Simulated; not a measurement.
# Collinear magnetic orders of NaNiO2

A self-consistent run ends on one state, which hangs on the start. Several orders of NaNiO2 are therefore started and their energies compared.

Program: an electronic-structure code. Level of theory: PBEsol with U = 6 eV on Ni d; plane-wave spin-polarised DFT, collinear, PAW, self-consistent single point; PAW set soft_1. Results are calculated unless marked as measured.

## Step 1: Starting point

The structure is trigonal, space group R-3m (No. 166). The conventional cell has a = 2.945 Å, b = 2.945 Å, c = 15.519 Å, α = 90.00°, β = 90.00°, γ = 120.00°. Na has 6 O at 2.33 Å nearest. Ni has 6 O at 1.97 Å nearest. Nearest to O lie 3 Ni at 1.97 Å and 3 Na at 2.33 Å. Farther neighbours and most contacts between anions are not listed.

## Step 2: Run 1 (ferro +)

The first start has every moment pointing the same way.

Input file input.yaml:

```yaml
crystal:
  lattice:
    - [1.4725919176, 0.85020134, 5.1728483878]
    - [-1.4725919176, 0.85020134, 5.1728483878]
    - [0.0, -1.70040268, 5.1728483878]
  atoms:
    - { symbol: Na, position: [0.5, 0.5, 0.5] }
    - { symbol: Ni, position: [0.0, 0.0, 0.0], spin: 2.0 }
    - { symbol: O, position: [0.26896567, 0.26896567, 0.26896567] }
    - { symbol: O, position: [0.73103433, 0.73103433, 0.73103433] }
magnetization:
  spin_polarized: true
kpoints:
  mp_grid: { grid: [10, 10, 10] }
hamiltonian:
  xc: pbesol
  hubbard:
    sites: [{ species: Ni, l: d, u_eff: 6.0 }]
    projectors: ortho-atomic
  pseudopotentials: { kind: paw, paw: { folder: soft_1 }, xc_functional: pbe }
scf:
  occupations: { method: fermi_dirac, width: 0.05 }
checkpoint:
  write: ground.run
  compress: false
  write_wavefunctions: false
  write_every: 100000
output:
  write_density: true
  write_potential: true
  elf: true
  volumetric_format: npy
```

Started as:

```sh
dft run input.yaml --threads 4 --pin off --max-ram 8192MiB --backend cpu --events-out ev --progress --plain --runs-dir out
```

Numbers of over 12 decimals in the logs are rounded to 6 here.

What it wrote:

```text
basis.fft_grid_basis auto: the FFT boxes are laid along the combinations [[1, -1, 0], [0, 1, 0], [0, -1, 1]] of the cell's own vectors, 2.945, 5.445 and 2.945 Å long. The dense box has 20×40×20 points. Along the cell's own vectors, as sized, it would have 40×40×40, 4.00 times as many. Of the 12 symmetry operations that the crystal satisfies within crystal.symmetry.tolerance (time reversal apart; of a slab, those that [...]
Engine: dft, x86_64-unknown-linux-gnu
Pseudopotentials: kind: paw
Pseudopotential: Na, paw, valence charge 9, recommended cutoff 420 eV (normal), soft_1/Na.paw
Pseudopotential: Ni, paw, valence charge 18, recommended cutoff 420 eV (normal), soft_1/Ni.paw
Pseudopotential: O, paw, valence charge 6, recommended cutoff 420 eV (normal), soft_1/O.paw
Functional definition: PBEsol
  exchange = pbesol_x
  correlation = pbesol_c
Crystal: 4 atoms, lattice volume = 38.858 Å³
Basis set: ecut = 420 eV, 755 PW (Γ), FFT grids on a1−a2, a2, −a2+a3
Bands: 25, of which v1, the nominal top of the filled ones, is band 20 counted from 1 (19 counted from 0)
Symmetry: 12 space group operations
Space group: R-3m (ITA 166), of the structure as read, at distance tolerance 3.4e-5 Å
Magnetic group: BNS 166.97 (UNI 1327), of the structure as read, at distance tolerance 3.4e-5 Å
k-points: 116 of 1000
Non-local potential: Na, projectors of the file, l = 0: 3, l = 1: 2, l = 2: 1
Non-local potential: Ni, projectors of the file, l = 0: 3, l = 1: 2, l = 2: 3, l = 3: 1
Non-local potential: O, projectors of the file, l = 0: 2, l = 1: 2, l = 2: 1
PAW form: soft (Blöchl's): semilocal exchange-correlation on the pseudo side does not see the compensation charge
PAW frozen core: Na, regenerated for the run's functional, and the local potential with it (the file was generated under x = pbe(κ = 0.804, μ = 0.219515), c = pbe(β = 0.066725))
PAW frozen core: Ni, regenerated for the run's functional, and the local potential with it (the file was generated under x = pbe(κ = 0.804, μ = 0.219515), c = pbe(β = 0.066725))
PAW frozen core: O, regenerated for the run's functional, and the local potential with it (the file was generated under x = pbe(κ = 0.804, μ = 0.219515), c = pbe(β = 0.066725))
PAW one-centre angular grid: Na, 110 points (default); XC on 64 Gauss nodes
PAW one-centre angular grid: Ni, 590 points (default); XC on 64 Gauss nodes
PAW one-centre angular grid: O, 110 points (default); XC on 64 Gauss nodes
Initial density: superposition of atomic densities (chi_scale 0.1, normalization cell, long waves kept (reshape's long-wave potential 0.11 eV rms))
Starting moments: Σ|m| = 2 μB on 1 of 4 sites
Initial wavefunctions: pseudopotential atomic-orbital guess
Functional: x = pbesol(κ = 0.804, μ = 0.123457), c = pbesol(β = 0.046)
SCF iter   1: F=—  HF=-8401.891640 eV  |F-HF|=—  |Δ(HF+E_count)|=         —  Δρ=2.58e-1 (↑7.62e-2 ↓2.58e-1)  dr2=2.90e1  dr2_m=3.91e0  M=0.931 μB ∫|m|=0.945 μB  β_m=0.30  ethr=3.10e-3  ⟨swp⟩=5.1  Hψ=22865  notcnv=0
preconditioner: auto → Kerker (q_TF=auto, 2.730 Å⁻¹)  [metal: Δε(μ)=0.007 eV  Ē_g=18.059 eV  σ=0.050 eV  W_gap=0.03  n_scr=16 (ndim 8)  ℏωp=32.1 eV  f_vac=0.000  D(μ)=2.16/eV (n_scr^D=22)]
spin=Collinear: Kerker preconditioning applied to the charge; magnetization (m = ρ↑ − ρ↓) channel mixes plain (no charge-response kernel on spin).
SCF iter   2: F=—  HF=-8398.664929 eV  |F-HF|=—  |Δ(HF+E_count)|=    3.23e0  Δρ=6.13e-2 (↑6.13e-2 ↓4.53e-2)  dr2=1.35e0  dr2_m=3.41e-1  M=1.091 μB ∫|m|=1.197 μB  β_m=0.30  ethr=3.10e-3  ⟨swp⟩=3.6  Hψ=15060  notcnv=0  defer=16
SCF iter   3: F=—  HF=-8398.992423 eV  |F-HF|=—  |Δ(HF+E_count)|=   3.27e-1  Δρ=3.72e-2 (↑3.43e-2 ↓3.72e-2)  dr2=6.03e-1  dr2_m=2.19e-1  M=1.000 μB ∫|m|=1.176 μB  β_m=0.30  ethr=3.10e-3  ⟨swp⟩=2.8  Hψ=11436  notcnv=0  defer=155
SCF iter   4: F=—  HF=-8399.303503 eV  |F-HF|=—  |Δ(HF+E_count)|=   3.11e-1  Δρ=1.84e-2 (↑1.53e-2 ↓1.84e-2)  dr2=1.48e-1  dr2_m=7.72e-2  M=1.000 μB ∫|m|=1.238 μB  β_m=1.00  ethr=1.55e-3  ⟨swp⟩=2.8  Hψ=13151  notcnv=0  defer=161
SCF iter   5: F=—  HF=-8399.508113 eV  |F-HF|=—  |Δ(HF+E_count)|=   2.05e-1  Δρ=1.99e-2 (↑1.10e-2 ↓1.99e-2)  dr2=3.78e-1  dr2_m=8.63e-3  M=1.000 μB ∫|m|=1.326 μB  β_m=1.00  ethr=3.79e-4  ⟨swp⟩=2.7  Hψ=11456  notcnv=0  defer=165
SCF iter   6: F=—  HF=-8399.578919 eV  |F-HF|=—  |Δ(HF+E_count)|=   7.08e-2  Δρ=5.18e-3 (↑5.18e-3 ↓4.83e-3)  dr2=5.81e-2  dr2_m=1.59e-3  M=1.000 μB ∫|m|=1.362 μB  β_m=1.00  ethr=3.79e-4  ⟨swp⟩=2.7  Hψ=9500  notcnv=0  defer=166
SCF iter   7: F=—  HF=-8399.638728 eV  |F-HF|=—  |Δ(HF+E_count)|=   5.98e-2  Δρ=1.32e-2 (↑1.32e-2 ↓1.27e-2)  dr2=1.65e-1  dr2_m=7.84e-5  M=1.000 μB ∫|m|=1.362 μB  β_m=0.30  ethr=1.49e-4  ⟨swp⟩=2.8  Hψ=10778  notcnv=0  defer=160
Mixer restart at iter 7: flushing history
spin-set hold released at iteration 7 (site moments contracting): the magnetisation degrees of freedom join the quasi-Newton model from the next iteration; the mixer history was flushed
SCF iter   8: F=—  HF=-8399.656387 eV  |F-HF|=—  |Δ(HF+E_count)|=   1.77e-2  Δρ=4.18e-3 (↑4.18e-3 ↓2.92e-3)  dr2=4.83e-3  dr2_m=2.38e-3  M=1.000 μB ∫|m|=1.406 μB  β_m=0.38  ethr=1.49e-4  ⟨swp⟩=2.5  Hψ=9609  notcnv=0  defer=160
SCF iter   9: F=—  HF=-8399.682929 eV  |F-HF|=—  |Δ(HF+E_count)|=   2.65e-2  Δρ=4.94e-3 (↑4.94e-3 ↓3.13e-3)  dr2=3.81e-3  dr2_m=4.47e-3  M=1.000 μB ∫|m|=1.442 μB  β_m=0.45  ethr=1.24e-5  ⟨swp⟩=2.0  Hψ=10664  notcnv=0  defer=160
SCF iter  10: F=—  HF=-8399.707783 eV  |F-HF|=—  |Δ(HF+E_count)|=   2.49e-2  Δρ=5.95e-3 (↑1.57e-3 ↓5.95e-3)  dr2=8.66e-3  dr2_m=4.87e-3  M=1.000 μB ∫|m|=1.510 μB  β_m=0.85  ethr=9.76e-6  ⟨swp⟩=2.0  Hψ=8062  notcnv=0  defer=160
SCF iter  11: F=—  HF=-8399.716369 eV  |F-HF|=—  |Δ(HF+E_count)|=   8.59e-3  Δρ=1.67e-3 (↑1.67e-3 ↓9.57e-4)  dr2=1.11e-3  dr2_m=2.33e-4  M=1.000 μB ∫|m|=1.598 μB  β_m=0.86  ethr=9.76e-6  ⟨swp⟩=2.0  Hψ=11878  notcnv=0  defer=160
SCF iter  12: F=—  HF=-8399.716357 eV  |F-HF|=—  |Δ(HF+E_count)|=   1.17e-5  Δρ=1.12e-3 (↑7.30e-4 ↓1.12e-3)  dr2=9.66e-4  dr2_m=1.80e-5  M=1.000 μB ∫|m|=1.612 μB  β_m=0.93  ethr=2.85e-6  ⟨swp⟩=2.0  Hψ=9297  notcnv=0  defer=160
SCF iter  13: F=—  HF=-8399.716275 eV  |F-HF|=—  |Δ(HF+E_count)|=   8.15e-5  Δρ=2.18e-4 (↑1.19e-4 ↓2.18e-4)  dr2=5.48e-5  dr2_m=5.37e-6  M=1.000 μB ∫|m|=1.608 μB  β_m=0.96  ethr=2.48e-6  ⟨swp⟩=2.3  Hψ=7177  notcnv=0  defer=160
SCF iter  14: F=—  HF=-8399.716290 eV  |F-HF|=—  |Δ(HF+E_count)|=   1.42e-5  Δρ=3.24e-4 (↑2.56e-4 ↓3.24e-4)  dr2=1.25e-4  dr2_m=6.75e-7  M=1.000 μB ∫|m|=1.606 μB  β_m=0.96  ethr=1.40e-7  ⟨swp⟩=2.0  Hψ=10170  notcnv=0  defer=160
SCF iter  15: F=—  HF=-8399.716269 eV  |F-HF|=—  |Δ(HF+E_count)|=   2.11e-5  Δρ=2.59e-5 (↑1.86e-5 ↓2.59e-5)  dr2=9.98e-7  dr2_m=4.57e-8  M=1.000 μB ∫|m|=1.606 μB  β_m=0.98  ethr=1.40e-7  ⟨swp⟩=2.0  Hψ=7521  notcnv=0  defer=160
SCF iter  16: F=-8399.716269 eV  HF=-8399.716269 eV  |F-HF|=2.63e-9  |Δ(HF+E_count)|=   5.11e-9  Δρ=6.68e-6 (↑4.73e-6 ↓6.68e-6)  dr2=2.57e-8  dr2_m=4.40e-9  M=1.000 μB ∫|m|=1.606 μB  ethr=2.56e-10  ⟨swp⟩=5.1  Hψ=20918  notcnv=0
SCF 1 converged in 16 iterations: F = -8399.716269 eV  dr2 = 2.57e-8
  greatest PAW one-centre occupation: 1.001 electrons in one spin orbital (limit 2), on the Ni atom at site 1 (counted from 0), in its partial waves of l = 1
SCF converged after 16 iterations
Magnetization: 1.0000 μB (20.0000 up, 19.0000 down)
Absolute magnetization: 1.6055 μB (∫|ρ↑−ρ↓|, with the PAW one-centre terms)
Spin contamination: 0.2524 ħ² per cell (⟨S²⟩ above its minimum at these occupations)
Per-site moments (μB) at R_I (Å): [(0.00491271, 0.959595), (1.226721, 0.813489), (-0.132009, 0.813489), (-0.132009, 0.813489)]
Free energy (F): -8399.716269 eV
Harris-Foulkes:  -8399.716269 eV  (|F-HF|=2.63e-9)
Internal energy: -8399.698544 eV  (E = F + TS)
E sigma→0 (E₀):  -8399.707406 eV
Entropy (-TS):   -0.017725 eV (-4.431 meV/atom)
Fermi energy:    9.200266 eV
--- Per-component energies (eV) ---
  E_band       = -598.722608
  E_kinetic    = 783.206680
  E_local      = -5670.485298  (includes V_loc(G=0)·N_el)
  E_nonlocal   = 271.047921
  E_hartree    = 2590.780505
  E_xc         = -289.422601
  E_vxc        = -373.234390  (∫ρ·V_xc dr)
  E_hubbard    = 1.863254  (on-site DFT+U / exact-exchange correction)
  E_vhub       = -21.287958  (the Hubbard potential's part of the band-sum identity)
  E_paw        = -2213.667243  (= ΣΔE_a)
  E_vpaw       = -769.538637  (= ΣTr[D̂ρ^β])
  E_aug_tail   = 0.002611  (compensation charges beyond the density's cutoff)
  E_ewald      = -3873.346932
  E_core_change = 0.322559  (= ΣΔE_core)
  E_smearing   = -0.017725  (= −TS)
  E_closure    = -0.000000  (closes the sum)
  Σ components = -8399.716269   (vs F -8399.716269, Δ=0.00e0)
--- Band table (eV; the first three rows and the last of 232) ---
  k-point 0 ↑: bands = [... 16 lower, 7.9071, 8.0479, 8.0479, 9.8419, 9.8419, 13.4816, 17.3842, 19.5690, ... 1 higher]
  k-point 1 ↑: bands = [... 16 lower, 7.7216, 7.9965, 8.0132, 9.4798, 9.7807, 13.9746, 17.8008, 19.7143, ... 1 higher]
  k-point 2 ↑: bands = [... 16 lower, 7.2938, 7.8236, 8.0592, 8.7151, 9.6881, 15.0991, 18.6247, 20.1193, ... 1 higher]
  k-point 115 ↓: bands = [... 16 lower, 7.4929, 7.7034, 7.7034, 12.4086, 12.4086, 15.5060, 16.1825, 19.1111, ... 1 higher]
Occupation matrices written to <dir>
```

Elapsed: 5 s, on 4 threads of Intel Xeon Platinum 8488C (Sapphire Rapids), shared host; peak memory 0.54 GiB; 15 s of CPU time.

Site moment by atom:

```csv
atom,site moment (μB)
Na1,0.00
Ni2,1.23
O3,-0.13
O4,-0.13
```

The run ends ferromagnetic, with moments up to 1.23 μB.

Spin density in the ac plane of the conventional cell at fractional y = 0.000, with atoms of Na and Ni and O within 0.2 Å of it.

Values in e/Å³, 24 rows by 14 columns, each cell a mean:
```
 1.4  1.0  0.4  0.1  0.0  0.0  0.0  0.0  0.0  0.0  0.0  0.2  0.5  1.1
 0.0  0.0  0.0  0.0  0.0  0.0  0.0  0.0  0.0  0.0  0.0  0.0  0.0  0.0
 0.0  0.0  0.0  0.0  0.0  0.0  0.0  0.0  0.0  0.0  0.0  0.0  0.0  0.0
 0.0  0.0  0.0  0.0  0.0  0.0  0.0  0.0  0.0  0.0  0.0  0.0  0.0  0.0
 0.0  0.0  0.0  0.0  0.0  0.0  0.0  0.0  0.0  0.0  0.0  0.0  0.0  0.0
 0.0  0.0  0.0  0.0  0.0  0.0  0.0  0.0  0.0  0.0  0.0  0.0  0.0  0.0
-0.1 -0.1 -0.1  0.0  0.0  0.0  0.0  0.0  0.0  0.0  0.0 -0.1 -0.1 -0.1
 0.0  0.0  0.0  0.0  0.0  0.0  0.0  0.0  0.0  0.0  0.0  0.0  0.0  0.0
 0.0  0.0  0.0  0.0  0.0  0.0  0.0  0.0  0.0  0.0  0.0  0.0  0.0  0.0
 0.0  0.0  0.0  0.0  0.0  0.0  0.0  0.0  0.0  0.0  0.0  0.0  0.0  0.0
 0.0  0.0  0.0  0.0  0.0  0.0  0.0  0.0  0.0  0.0  0.0  0.0  0.0  0.0
 0.0  0.0  0.0  0.0  0.0  0.0  0.0  0.0  0.0  0.0  0.0  0.0  0.0  0.0
 0.0  0.0  0.0  0.0  0.0  0.0  0.0  0.0  0.0  0.0  0.0  0.0  0.0  0.0
 0.0  0.0  0.0  0.0  0.0  0.0  0.0  0.0  0.0  0.0  0.0  0.0  0.0  0.0
 0.0  0.0  0.0  0.0  0.0  0.0  0.0  0.0  0.0  0.0  0.0  0.0  0.0  0.0
 0.0  0.0  0.0  0.0  0.0  0.0  0.0  0.0  0.0  0.0  0.0  0.0  0.0  0.0
 0.0  0.0  0.0  0.0  0.0  0.0  0.0  0.0  0.0  0.0  0.0  0.0  0.0  0.0
-0.1 -0.2 -0.1  0.0  0.0  0.0  0.0  0.0  0.0  0.0  0.0 -0.1 -0.1 -0.2
 0.0  0.0  0.0  0.0  0.0  0.0  0.0  0.0  0.0  0.0  0.0  0.0  0.0  0.0
 0.0  0.0  0.0  0.0  0.0  0.0  0.0  0.0  0.0  0.0  0.0  0.0  0.0  0.0
 0.0  0.0  0.0  0.0  0.0  0.0  0.0  0.0  0.0  0.0  0.0  0.0  0.0  0.0
 0.0  0.0  0.0  0.0  0.0  0.0  0.0  0.0  0.0  0.0  0.0  0.0  0.0  0.0
 0.0  0.0  0.0  0.0  0.0  0.0  0.0  0.0  0.0  0.0  0.0  0.0  0.0  0.0
 2.8  1.8  0.7  0.2  0.0  0.0  0.0  0.0  0.0  0.0  0.0  0.2  0.9  2.1
```
Columns run along a (2.9 Å), rows up along c (15.5 Å), edges of the conventional cell, whose origin can differ from the input's. Atoms in or near the plane, at fractional coordinates: Na at (0.00, 0.50), Ni at (0.00, 0.00), O at (0.00, 0.27), O at (0.00, 0.73).

Valence density in the ac plane of the conventional cell at fractional y = 0.000, with atoms of Na and Ni and O within 0.2 Å of it. It is the smooth field of the valence electrons, not physical close to the nuclei.

Ten steps, logarithmic in the rise over the least value, from '0' (0 e/Å³) to '9' (35 e/Å³), each cell a mean:
```
87531111112468
11111111111111
00000000000000
00000000000000
00000000000000
44321000001234
66431100012356
32211111111123
00001122111000
00001112110000
11000000000001
87520000001367
76420000000256
00000011100000
00001122111000
00001122111000
44321111111234
66531100012356
33210000001123
00000000000000
00000000000000
00000011100000
32111111111122
99642111112479
```
Columns run along a (2.9 Å), rows up along c (15.5 Å), edges of the conventional cell, whose origin can differ from the input's. Atoms in or near the plane, at fractional coordinates: Na at (0.00, 0.50), Ni at (0.00, 0.00), O at (0.00, 0.27), O at (0.00, 0.73).

ELF in the ac plane of the conventional cell at fractional y = 0.000, with atoms of Na and Ni and O within 0.2 Å of it. It is the smooth field of the valence electrons, not physical close to the nuclei.

Ten even steps from '0' (0.02) to '9' (0.81), each cell a mean:
```
76421233321246
11123567653111
00012223221000
00000011100000
65310001000245
99985200126899
67986311137987
76532111112467
00011222221100
00013567653100
21101345421012
45641000002565
55531011001455
00012456541000
00013566543100
21111112111111
88753111113678
67996310147997
99863100014799
33200011100123
00000000000000
00012344432100
22113566642112
98521122211368
```
Columns run along a (2.9 Å), rows up along c (15.5 Å), edges of the conventional cell, whose origin can differ from the input's. Atoms in or near the plane, at fractional coordinates: Na at (0.00, 0.50), Ni at (0.00, 0.00), O at (0.00, 0.27), O at (0.00, 0.73).

## Step 3: Run 2 (antiferro q=(0,0,1/2) +−)

Wavevectors q are in fractions of the reciprocal vectors of the first cell as typed.

Opposed moments come next; the k mesh has the same density, so that energies compare.

To compare like with like, the orbital state of the lowest run so far is carried over.

This order needs a doubled cell of 8 atoms.

Input file input.yaml:

```yaml
crystal:
  lattice:
    - [1.4725919176, 0.85020134, 5.1728483878]
    - [-1.4725919176, 0.85020134, 5.1728483878]
    - [0.0, -3.40080536, 10.3456967756]
  atoms:
    - { symbol: Na, position: [0.5, 0.5, 0.25] }
    - { symbol: Na, position: [0.5, 0.5, 0.75] }
    - { symbol: Ni, position: [0.0, 0.0, 0.0], spin: 2.0 }
    - { symbol: Ni, position: [0.0, 0.0, 0.5], spin: -2.0 }
    - { symbol: O, position: [0.26896567, 0.26896567, 0.134482835] }
    - { symbol: O, position: [0.26896567, 0.26896567, 0.634482835] }
    - { symbol: O, position: [0.73103433, 0.73103433, 0.365517165] }
    - { symbol: O, position: [0.73103433, 0.73103433, 0.865517165] }
magnetization:
  spin_polarized: true
kpoints:
  mp_grid: { grid: [10, 10, 5] }
hamiltonian:
  xc: pbesol
  hubbard:
    occupation_matrices:
      a1_more:
        matrix:
          - [0.9955, 0.0, 0.0, 0.0, 0.0]
          - [0.0, 0.9298, 0.0, 0.0, 0.0462]
          - [0.0, 0.0, 0.9298, 0.0462, 0.0]
          - [0.0, 0.0, 0.0462, 0.9612, 0.0]
          - [0.0, 0.0462, 0.0, 0.0, 0.9612]
      a1_less:
        matrix:
          - [0.9954, 0.0, 0.0, 0.0, 0.0]
          - [0.0, 0.5627, 0.0, 0.0, 0.3464]
          - [0.0, 0.0, 0.5627, 0.3464, 0.0]
          - [0.0, 0.0, 0.3464, 0.7199, 0.0]
          - [0.0, 0.3464, 0.0, 0.0, 0.7199]
    sites:
      - { site: 2, l: d, u_eff: 6.0, starting_ns: [{ spin: up, occupation_matrix: a1_more }, { spin: down, occupation_matrix: a1_less }] }
      - { site: 3, l: d, u_eff: 6.0, starting_ns: [{ spin: up, occupation_matrix: a1_less }, { spin: down, occupation_matrix: a1_more }] }
    projectors: ortho-atomic
  pseudopotentials: { kind: paw, paw: { folder: soft_1 }, xc_functional: pbe }
scf:
  occupations: { method: fermi_dirac, width: 0.05 }
  lower_state_search: "off"
checkpoint:
  write: ground.run
  compress: false
  write_wavefunctions: false
  write_every: 100000
```

What it wrote:

```text
[...]
Crystal: 8 atoms, lattice volume = 77.717 Å³
Basis set: ecut = 420 eV, 1509 PW (Γ), FFT grids on a1−a2, a2, −a1−a2+a3
Bands: 50, of which v1, the nominal top of the filled ones, is band 39 counted from 1 (38 counted from 0)
Symmetry: 4 space group operations
[...]
k-points: 141 of 500
[...]
Starting moments: Σ|m| = 4 μB on 2 of 8 sites
Starting magnetic order: antiferromagnet; a translation exchanges its spin sublattices: spin-degenerate at every k-point
[...]
SCF iter   1: F=—  HF=-16804.578972 eV  |F-HF|=—  |Δ(HF+E_count)|=         —  Δρ=1.51e-1 (↑1.51e-1 ↓1.51e-1)  dr2=3.76e1  dr2_m=4.28e0  M=0.000 μB ∫|m|=1.943 μB  β_m=0.30  ethr=3.10e-3  ⟨swp⟩=5.9  Hψ=24786  notcnv=0  defer=29
[...]
SCF iter  12: F=—  HF=-16799.335722 eV  |F-HF|=—  |Δ(HF+E_count)|=   5.51e-4  Δρ=4.18e-4 (↑4.18e-4 ↓4.18e-4)  dr2=3.86e-4  dr2_m=7.13e-6  M=0.000 μB ∫|m|=2.976 μB  β_m=0.30  ethr=1.27e-6  ⟨swp⟩=1.0  Hψ=6523  notcnv=0  defer=551
[...]
spin-set hold released at iteration 12 (settled: charge residual and site-moment steps within their bounds): the magnetisation degrees of freedom join the quasi-Newton model from the next iteration; the mixer history was flushed
SCF iter  13: F=—  HF=-16799.336041 eV  |F-HF|=—  |Δ(HF+E_count)|=   3.18e-4  Δρ=3.17e-4 (↑3.17e-4 ↓3.17e-4)  dr2=1.89e-4  dr2_m=1.53e-5  M=0.000 μB ∫|m|=2.978 μB  β_m=0.65  ethr=4.95e-7  ⟨swp⟩=1.0  Hψ=6564  notcnv=0  defer=551
[...]
SCF iter  21: F=-16799.336589 eV  HF=-16799.336589 eV  |F-HF|=7.80e-9  |Δ(HF+E_count)|=   1.88e-7  Δρ=3.15e-6 (↑3.15e-6 ↓3.15e-6)  dr2=8.28e-9  dr2_m=2.71e-9  M=0.000 μB ∫|m|=2.986 μB  ethr=1.08e-10  ⟨swp⟩=3.0  Hψ=15471  notcnv=0
SCF 1 converged in 21 iterations: F = -16799.336589 eV  dr2 = 8.28e-9
[...]
SCF converged after 21 iterations
Magnetization: 0.0000 μB (39.0000 up, 39.0000 down)
Absolute magnetization: 3.0049 μB (∫|ρ↑−ρ↓|, with the PAW one-centre terms)
[...]
Per-site moments (μB) at R_I (Å): [(-1.858262819365176e-16, 0.959595), (2.0587722025203185e-16, 0.959595), (1.228015, 0.813489), (-1.228015, 0.813489), (-0.00550327, 0.813489), (0.00550327, 0.813489), (0.00550327, 0.813489), (-0.00550327, 0.813489)]
Free energy (F): -16799.336589 eV
[...]
Internal energy: -16799.299442 eV  (E = F + TS)
E sigma→0 (E₀):  -16799.318015 eV
Entropy (-TS):   -0.037147 eV (-4.643 meV/atom)
Fermi energy:    9.227594 eV
[...]
--- Specified on-site occupations, and those of the state reported ---
  electrons in the specified blocks: 16.6762 specified, 16.6808 found
  site 2 (l=d) ↑: largest change of an orbital's occupation 0.0246; electrons 4.7775 specified, 4.7778 found; spectral distance 0.0306
  site 3 (l=d) ↓: largest change of an orbital's occupation 0.0246; electrons 4.7775 specified, 4.7778 found; spectral distance 0.0306
[...]
Occupation matrices written to <dir>
```

The job ended after 10 s (4 threads; peak memory 1.1 GiB; 40 s of CPU time).

Site moment by atom:

```csv
atom,site moment (μB)
Na1,0.00
Na2,0.00
Ni3,1.23
Ni4,-1.23
O5,-0.01
O6,0.01
O7,0.01
O8,-0.01
```

The run ends antiferromagnetic, with moments up to 1.23 μB, 12.0 meV an atom above the first run in free energy.

(Continued in part 2 of 2.)

[Logs and program files are shortened in this print: banners, set-up blocks, solver, clock and traceback lines can be left out without a mark of their own.]

[Logs are printed without paths, hosts, clocks, repeated set-up lines and the standing remarks that a program may print on its own settings, such as how far it seeks lower states.]

[Hosts, paths, dates, database ids (printed as entryN), source tags and the programs' standing remarks are cut or masked in the printed files.]

[Where a cell is said to come from a database of computed structures, the database is the Materials Project.]
